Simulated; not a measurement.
**PtSe2 (1T monolayer): spin-orbit coupling beyond the local functionals**

Wanted: gaps of PtSe2 (1T monolayer) with and without spin-orbit coupling, with cost.

Main program and level: unnamed code; density functionals with and without spin-orbit coupling, plane waves, PAW.

**Experimental background.**

- Gap 1.9 ± 0.05 eV: quasiparticle gap from STS, domains aligned with graphene; scanning tunneling spectroscopy; 8.5 K; monolayer (MBE-grown monolayer on epitaxial bilayer graphene, twist angle near 0 deg) on bilayer graphene on SiC(0001) (“Angular dependence of the interlayer coupling at the interface between two dimensional materials 1T-PtSe2 and graphene”, 2023, arxiv:2311.08165).

- Gap 2 ± 0.1 eV: quasiparticle gap of the first layer from STS; scanning tunnelling spectroscopy; 77 K; monolayer (MBE-grown first layer on HOPG) on HOPG (“Precise Layer-Dependent Electronic Structure of MBE-Grown PtSe2”, 2021, arxiv:2105.03334).

- Gap 1.95 ± 0.05 eV: quasiparticle gap of 1 ML from STS, average over islands; scanning tunnelling spectroscopy; monolayer (MBE-grown monolayer islands on bilayer graphene) on bilayer graphene on SiC(0001) (“Atomic-layer controlled THz Spintronic emission from Epitaxially grown Two dimensional PtSe2/ferromagnet heterostructures”, 2023, arxiv:2305.06895).

Report form: the programs' logs are mostly left out.

### 1. Set-up

The cell holds 3 atoms: 1 Pt and 2 Se. Cell: a = 3.750 Å, b = 3.750 Å, c = 30.062 Å, α = 90.0°, β = 90.0°, γ = 120.0°. Vacuum lies along c.

The structure was relaxed with PBE. The runs that relaxed it are not among those shown. Spin-orbit coupling is left out unless a step names it. The default PAW set here is soft_2. Its files were made with PBE. The Coulomb interaction is cut off across the vacuum.

### 2. HSE06, 6×6×1 mesh

This step: DFT, HSE06, plane waves, PAW.

input.yaml

```yaml
crystal:
  lattice:
    - [3.7504539886, 0.0, 0.0]
    - [-1.8752269943, 3.2479884299, 0.0]
    - [0.0, 0.0, 30.0620632936]
  atoms:
    - { symbol: Pt, position: [0.0, 0.0, 0.2993806484] }
    - { symbol: Se, position: [0.3333333333, 0.6666666667, 0.3428075459] }
    - { symbol: Se, position: [0.6666666667, 0.3333333333, 0.2559537508] }
  periodic: [true, true, false]
kpoints:
  mp_grid: { grid: [6, 6, 1] }
  band_path:
    path:
      - [0.0, 0.0, 0.0]
      - [0.5, 0.0, 0.0]
      - [0.3333333333, 0.3333333333, 0.0]
      - [0.0333333333, 0.0333333333, 0.0]
      - [0.0, 0.25, 0.0]
      - [0.2, 0.0, 0.0]
    npoints: 1
hamiltonian:
  xc: hse06
scf:
  occupations: { method: fixed }
  n_extra_bands: 5
output:
  eigenvalues: true
  write_density: true
  write_potential: true
  elf: true
  volumetric_format: npy
```

Run with:

```console
$ dft run input.yaml --threads 3 --pin off --max-ram 92160MiB --backend cuda --events-out ev --progress --plain --runs-dir out --devices 1 --max-vram 13GiB  # rebuilt from the run's record
```

Run time: 24 s. Hardware: 1 × NVIDIA H100 80GB HBM3 (shared by 6 runs) with 3 threads of AMD EPYC 7R13 (Zen 3), shared host; peak memory 1.8 GiB; 31 s of CPU time.

Numbers from this step:

* gap: 1.968 eV
* valence top at: Γ
* conduction bottom at: k = (0.000, 0.250, 0.000)
* least direct gap: 2.127 eV
* exact-exchange fraction: 0.25

The gap is indirect, with the least direct gap 0.16 eV higher.

### 3. HSE06+SOC, 6×6×1 mesh

The many-body steps leave out spin-orbit coupling, so its effect is taken from a two-component run, with twice the bands.

This step: DFT, HSE06 with spin-orbit coupling, plane waves, PAW.

input.yaml, as its differences from that of step 2:

```diff
@@ -25,3 +25,6 @@
   occupations: { method: fixed }
-  n_extra_bands: 5
+  n_extra_bands: 10
+magnetization:
+  noncollinear: true
+  spin_orbit: true
 output:
```

Run time: 96 s. Hardware: 1 × NVIDIA H100 80GB HBM3 (shared by 6 runs) with 3 threads; peak memory 2.5 GiB; 2.3 min of CPU time.

Numbers from this step:

- gap: 1.786 eV
- valence top at: Γ
- conduction bottom at: k = (0.000, 0.250, 0.000)
- least direct gap: 2.051 eV
- exact-exchange fraction: 0.25

The gap stands −0.18 eV against HSE06.

### 4. Together

Times are wall times on 1 × NVIDIA H100 80GB HBM3 (shared by 6 runs) with 3 threads of AMD EPYC 7R13 (Zen 3), shared host, good to a factor of about two.

```
level  gap (eV)  with coupling (eV)  change (eV)  time  with coupling
HSE06      1.97                1.79        −0.18  24 s           96 s
```

### 5. Outcome

- HSE06: 1.97 eV
- HSE06+SOC: 1.79 eV

What this shows: Spin-orbit coupling changes the gap by −0.18 eV and the least direct gap by −0.08 eV. Against experiment, by HSE06+SOC: the gap of 1.79 eV lies −0.11 eV from the measured 1.9 ± 0.05 eV (electronic, 8.5 K, on bilayer graphene on SiC(0001), 2023); the gap of 1.79 eV lies −0.21 eV from the measured 2 ± 0.1 eV (electronic, 77 K, on HOPG, 2021); the gap of 1.79 eV lies −0.16 eV from the measured 1.95 ± 0.05 eV (electronic, on bilayer graphene on SiC(0001), 2023). The computed sheet is free-standing; a substrate or cover screens it further and lowers both gap and binding, while the exciton line moves little. The lattice is static and excitons are left out. The runs have no spin polarisation. For a closed low-spin shell that is the natural state; where a d or f shell is open it is a constraint, and the gap is then not the crystal's own.

[Paths, hosts, dates, memory and timing lines, banners, echoed tables and standing remarks are left out of the program output.]

[Logs are printed without paths, hosts, clocks, repeated set-up lines and the standing remarks that a program may print on its own settings, such as how far it seeks lower states.]

[Runs of the session that timed out or met a known fault of the program may be left out.]

[Cells called generated may have been cut or substituted from an entry of the Crystallography Open Database or the Materials Project.]

[Hosts, paths, dates, database ids (printed as entryN), source tags and the programs' standing remarks are cut or masked in the printed files.]
